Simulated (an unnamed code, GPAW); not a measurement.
# Optical response of a layer of SrSn2N2 (model structure)

A sheet has no bulk dielectric constant, so the results for SrSn2N2 (model structure) are given per area. The cell was made here by substitution or stacking, whether or not such a phase is known. The cell is first relaxed with the unnamed code.

Method: DFT, RPBE, plane-wave PAW (GPAW data sets), scalar-relativistic, RPA, optical limit, in GPAW 26.7.0.

This is a report of a sequence of runs, with most program output left out.

## (1) The structure

The cell holds 5 atoms: 2 Sn, 1 Sr and 2 N. Its edges and angles: a = 3.511 Å, b = 3.511 Å, c = 35.182 Å, α = 90.0°, β = 90.0°, γ = 120.0°. All Pb replaced by Sn in a single layer of SrPb2N2. Vacuum lies along c. The height across the vacuum is the one that the program set for its solve, not the one typed.

## (2) Relaxation

Spectra hang on bond lengths, so the cell is first brought to its minimum.

This step: DFT, RPBE, plane-wave PAW, default files, scalar-relativistic, relaxation (unnamed code).

input.yaml reads:

```yaml
crystal:
  lattice:
    - [3.51066548, 0.0, 0.0]
    - [-1.75533275, 3.04032549, 0.0]
    - [0.0, 0.0, 21.80736046]
  atoms:
    - { symbol: Sn, position: [0.0, 0.0, 0.36951588] }
    - { symbol: Sn, position: [0.33333333, 0.66666667, 0.63048412] }
    - { symbol: Sr, position: [0.66666667, 0.33333333, 0.5] }
    - { symbol: "N", position: [0.0, 0.0, 0.57345175] }
    - { symbol: "N", position: [0.33333333, 0.66666667, 0.42654825] }
  periodic: [true, true, false]
kpoints:
  mp_grid: { grid: [7, 7, 1] }
scf:
  occupations: { method: fermi_dirac, width: 0.05 }
hamiltonian:
  xc: rpbe
output:
  forces: true
  stress: true
  write_density: true
  write_potential: true
  elf: true
  volumetric_format: npy
relax:
  f_tol: 0.02
  max_steps: 50
  cell: {}
```

Command:

```console
dft run input.yaml --threads 1 --pin off --max-ram 4096MiB --backend cpu --events-out ev --progress --plain --runs-dir out
```

Wall time 42 s (1 thread of Arm Neoverse V1, shared host); peak memory 0.55 GiB.

With the open boundary the program solves in a cell lengthened to 35.2 Å along the normal; volumes below are of that cell.

The steps of the relaxation:

```csv
step,energy less that of the first step (eV),largest force component (eV/Å),volume (Å³)
1,0.0000,0.4153,375.52
2,-0.0102,0.4625,375.05
3,-0.0619,0.0455,377.13
4,-0.0625,0.0257,376.52
5,-0.0630,0.0088,375.53
6*,-0.0630,0.0088,375.53
```

Relaxation steps marked * repeat the geometry before them on a plane-wave basis chosen anew for their cell, so energy and pressure can jump there.

Forces are held to the 12 operations that the run works with; a distortion that breaks them can't arise in this run.

```csv
cell as run,before,after,change
a (Å),3.511,3.511,+0.0 %
b (Å),3.511,3.511,+0.0 %
```

The atoms that moved most (Å, along periodic axes as changes of fractional coordinates times the final cell, across vacuum about the mean position):

```
atom     dx     dy      dz  length
  N4  0.000  0.000   0.099   0.099
  N5  0.000  0.000  -0.099   0.099
 Sn1  0.000  0.000  -0.094   0.094
 Sn2  0.000  0.000   0.094   0.094
```

The relaxed structure:

```
Sn Sr N
1.0
     3.51073    0.00000    0.00000
    -1.75536    3.04038    0.00000
     0.00000    0.00000   35.18206
Sn Sr N
2 1 2
Direct
  0.00000 0.00000 0.22637
  0.33333 0.66667 0.39347
  0.66667 0.33333 0.30992
  0.00000 0.00000 0.35825
  0.33333 0.66667 0.26159
```

The relaxation ends with a largest force component of 0.0088 eV/Å.

## (3) Ground state

First the ground state: is it a metal or has it a gap?

This step: DFT, RPBE, plane-wave PAW (GPAW data sets), scalar-relativistic, ground state (GPAW 26.7.0).

The cell differs from the one that the last finished run ended in (c 35.182 → 21.807 Å).

gs.py reads:

```python
from ase import Atoms
from ase.dft.bandgap import bandgap
from gpaw import GPAW, PW, FermiDirac

atoms = Atoms(['Sn', 'Sn', 'Sr', 'N', 'N'],
              cell=[[3.51072559, 0.00000001, 0.00000000],
                    [-1.75536280, 3.04037754, 0.00000000],
                    [0.00000000, 0.00000000, 21.80736046]],
              scaled_positions=[[0.00000000, 0.00000000, 0.36520971],
                                [0.33333333, 0.66666667, 0.63479029],
                                [0.66666667, 0.33333333, 0.50000000],
                                [0.00000000, 0.00000000, 0.57797228],
                                [0.33333333, 0.66666667, 0.42202772]],
              pbc=[True, True, False])
atoms.calc = GPAW(mode=PW(500), xc='RPBE', kpts={'size': (7, 7, 1), 'gamma': True},
                  occupations=FermiDirac(0.05), maxiter=150, txt='gs.txt')
print('energy (eV)', atoms.get_potential_energy())
print('Fermi level (eV)', atoms.calc.get_fermi_level())
print('valence electrons', atoms.calc.get_number_of_electrons())
print('gap (eV)', bandgap(atoms.calc, output=None)[0])
print('direct gap (eV)', bandgap(atoms.calc, direct=True, output=None)[0])
atoms.calc.write('gs.gpw')
```

Command:

```console
OMP_NUM_THREADS=1 python gs.py
```

Read-outs, printed or worked out from the files:

- energy: -24.56 eV
- Fermi energy: 0.4647 eV
- gap on the k-mesh: 1.728 eV
- direct gap on the mesh: 1.728 eV
- electrons: 48

There is a gap, 1.73 eV on this mesh (points off the mesh can give less), so no carriers' term is needed.

## (4) Bands for the response

At the fixed density, many empty bands are solved on the mesh of the response, since the spectrum sums over them.

This step: DFT, RPBE, plane-wave PAW (GPAW data sets), scalar-relativistic, bands at fixed density (GPAW 26.7.0).

nscf.py reads:

```python
from ase.dft.bandgap import bandgap
from gpaw import GPAW, FermiDirac

calc = GPAW('gs.gpw').fixed_density(kpts={'size': (18, 18, 1), 'gamma': True}, nbands=59, convergence={'bands': 53},
                                    occupations=FermiDirac(0.001), txt='nscf.txt')
print('gap (eV)', bandgap(calc, output=None)[0])
print('direct gap (eV)', bandgap(calc, direct=True, output=None)[0])
calc.write('full.gpw', mode='all')
```

Command:

```console
OMP_NUM_THREADS=1 python nscf.py
```

## (5) Dielectric function, RPA

Local fields let the induced charge screen the field inside the cell, which as a rule lowers ε, most along directions where the density is uneven.

This step: DFT, RPBE, plane-wave PAW (GPAW data sets), scalar-relativistic, RPA, optical limit (GPAW 26.7.0).

df.py reads:

```python
from gpaw.response.df import DielectricFunction

df = DielectricFunction('full.gpw', frequencies={'type': 'nonlinear', 'domega0': 0.03, 'omega2': 8},
                        ecut=30,
                        eta=0.2,
                        nbands=53,
                        truncation='2D',
                        txt='df.txt')
for direction in ['x', 'z']:
    df.get_polarizability(xc='RPA', direction=direction, filename=f'df_{direction}.csv')
```

Command:

```console
OMP_NUM_THREADS=1 python df.py
```

This step gave:

* static polarisability along x: 6.459 Å
* strongest absorbance peak: 4.176 eV
* peak absorbance: 20.47 %

Some rows of df_x.csv (energy; Re and Im without local fields; Re and Im with them):

```text
0.000000, 7.147721, -0.000000, 6.459208, -0.000000
0.366838, 7.225843, 0.088396, 6.525685, 0.075093
0.747880, 7.489750, 0.201391, 6.749584, 0.170230
1.143969, 8.034260, 0.388148, 7.208341, 0.324611
1.556014, 9.107449, 0.870089, 8.101512, 0.711495
1.984998, 10.369922, 2.525199, 9.184053, 2.015052
2.431988, 11.727983, 5.963962, 10.380760, 4.658878
2.898142, 6.436974, 10.462208, 7.503719, 9.084906
3.384719, 5.069409, 8.414423, 4.942538, 8.042563
3.893091, 4.013989, 9.774437, 3.767686, 8.855174
4.424758, -0.484382, 9.200015, -0.284159, 8.386879
4.981356, -2.449101, 8.040222, -1.684211, 7.381130
5.564682, -2.437106, 4.836939, -2.061612, 4.611552
6.176709, -1.603277, 4.615646, -1.005679, 4.261567
6.819608, -2.331917, 4.130410, -1.855381, 4.166162
7.495775, -2.630470, 2.605783, -2.379198, 2.743343
8.207861, -1.927365, 2.125973, -1.616311, 2.128804
8.958808, -1.943902, 1.686135, -1.807887, 1.960022
9.751884, -1.769147, 1.045670, -1.806063, 1.175582
```

Values under the direct gap are tails of Lorentzian lines. Table of absorbance of the free sheet, E ∥ x by photon energy; read off at these points:

photon energy (eV), absorbance of the free sheet, E ∥ x (%) and a bar:
```
     0.00        0.0 
     0.50        0.0 
     1.00        0.2 
     1.50        0.6 #
     2.00        2.5 ####
     2.50        7.8 ###########
     3.00       14.7 #####################
     3.50       15.6 #######################
     4.00       19.3 ############################
     4.16       20.5 ##############################
     4.50       18.3 ###########################
     5.00       18.6 ###########################
     5.50       14.4 #####################
     6.00       13.4 ####################
     6.50       15.4 #######################
     7.00       15.0 ######################
     7.50       11.5 #################
     8.00        9.4 ##############
     8.50       10.5 ###############
     9.00       10.0 ###############
     9.50        8.0 ############
    10.00        6.3 #########
    10.50        5.6 ########
```

Values under the direct gap are tails of Lorentzian lines. Table of Im polarisability per area by photon energy; read off at these points:

```csv
photon energy (eV),E ∥ x (Å),E ∥ z (Å)
0.000,0,0
0.250,0.0503,6.5e-4
0.500,0.105,0.00133
0.750,0.171,0.00211
1.000,0.258,0.00308
1.250,0.388,0.00450
1.500,0.626,0.00730
1.750,1.19,0.0142
2.000,2.06,0.0218
2.250,3.29,0.0260
2.500,5.35,0.0276
2.750,8.18,0.0316
2.938,9.16,0.0350
3.000,9.09,0.0351
3.250,8.11,0.0457
3.500,8.36,0.0553
3.750,8.49,0.0622
4.000,9.56,0.0558
4.112,9.92,0.0519
4.250,9.58,0.0544
4.500,7.94,0.0726
4.750,7.83,0.0976
5.000,7.29,0.115
5.250,5.81,0.127
5.500,4.86,0.134
5.750,4.12,0.162
6.000,4.06,0.172
6.250,4.36,0.181
6.500,4.43,0.185
6.750,4.19,0.216
7.000,3.99,0.248
7.097,3.77,0.254
7.250,3.28,0.249
7.500,2.74,0.223
7.750,2.32,0.191
8.000,2.05,0.177
8.250,2.15,0.187
8.500,2.19,0.178
8.750,2.09,0.154
9.000,1.94,0.157
9.250,1.81,0.182
9.500,1.44,0.213
9.750,1.18,0.238
10.000,1.05,0.279
10.250,0.962,0.308
10.500,0.883,0.360
```

Table of Re polarisability per area by photon energy:

```
photon energy (eV)  E ∥ x (Å)  E ∥ z (Å)
              0.00       6.46      0.649
              0.25       6.49      0.650
              0.50       6.58      0.651
              0.75       6.75      0.653
              1.00       7.01      0.656
              1.25       7.39      0.660
              1.50       7.95      0.667
              1.75       8.68      0.673
              2.00       9.22      0.673
              2.25       10.0      0.677
              2.50       10.5      0.677
              2.75       9.22      0.686
              3.00       6.30      0.690
              3.25       4.97      0.700
              3.50       4.73      0.701
              3.75       3.80      0.699
              4.00       3.23      0.700
              4.25      0.741      0.722
              4.50     -0.255      0.741
              4.75     -0.538      0.749
              5.00      -1.78      0.746
              5.25      -2.24      0.742
              5.50      -2.14      0.753
              5.75      -1.67      0.754
              6.00      -1.10      0.740
              6.25      -1.05      0.738
              6.50      -1.49      0.745
              6.75      -1.77      0.751
              7.00      -2.21      0.729
              7.25      -2.54      0.687
              7.50      -2.38      0.665
              7.75      -2.21      0.668
              8.00      -1.85      0.697
              8.25      -1.61      0.711
              8.50      -1.68      0.709
              8.75      -1.77      0.736
              9.00      -1.81      0.786
              9.25      -1.95      0.822
              9.50      -1.99      0.849
              9.75      -1.81      0.869
             10.00      -1.63      0.894
             10.25      -1.52      0.904
             10.50      -1.37      0.925
```

## (6) What came out

| Property | Result |
| --- | --- |
| static polarisability along x | 6.46 Å |
| strongest absorbance peak | 4.18 eV |
| peak absorbance | 20.5 % |

What this shows: At this level (RPBE, RPA) the SrSn2N2 sheet has a static in-plane polarisability of 6.46 Å and absorbs 4.5 % of green light at normal incidence. In the base run the highest peak of the absorbance is 20.5 % of normally incident light, at 4.18 eV (E ∥ x, up to 11 eV). On the mesh the gap is 1.73 eV and the least direct gap 1.73 eV. Excitons and phonon-assisted transitions are missing; RPBE gaps are as a rule too small, which pulls the onset down and the polarisability up. Spin-orbit coupling is left out although heavy atoms are present. The sum runs over mesh points, so small or evenly spaced maxima can still be ripples of the mesh. The curves end at 11 eV, about where the summed bands run out. GPAW gives the polarisability directly, with the Coulomb interaction cut off across the sheet.

[Machine, clock and banner lines and Python warnings are left out of the logs.]

[Logs are printed without paths, hosts, clocks, repeated set-up lines and the standing remarks that a program may print on its own settings, such as how far it seeks lower states.]

[Hosts, paths, dates, database ids (printed as entryN), source tags and the programs' standing remarks are cut or masked in the printed files.]
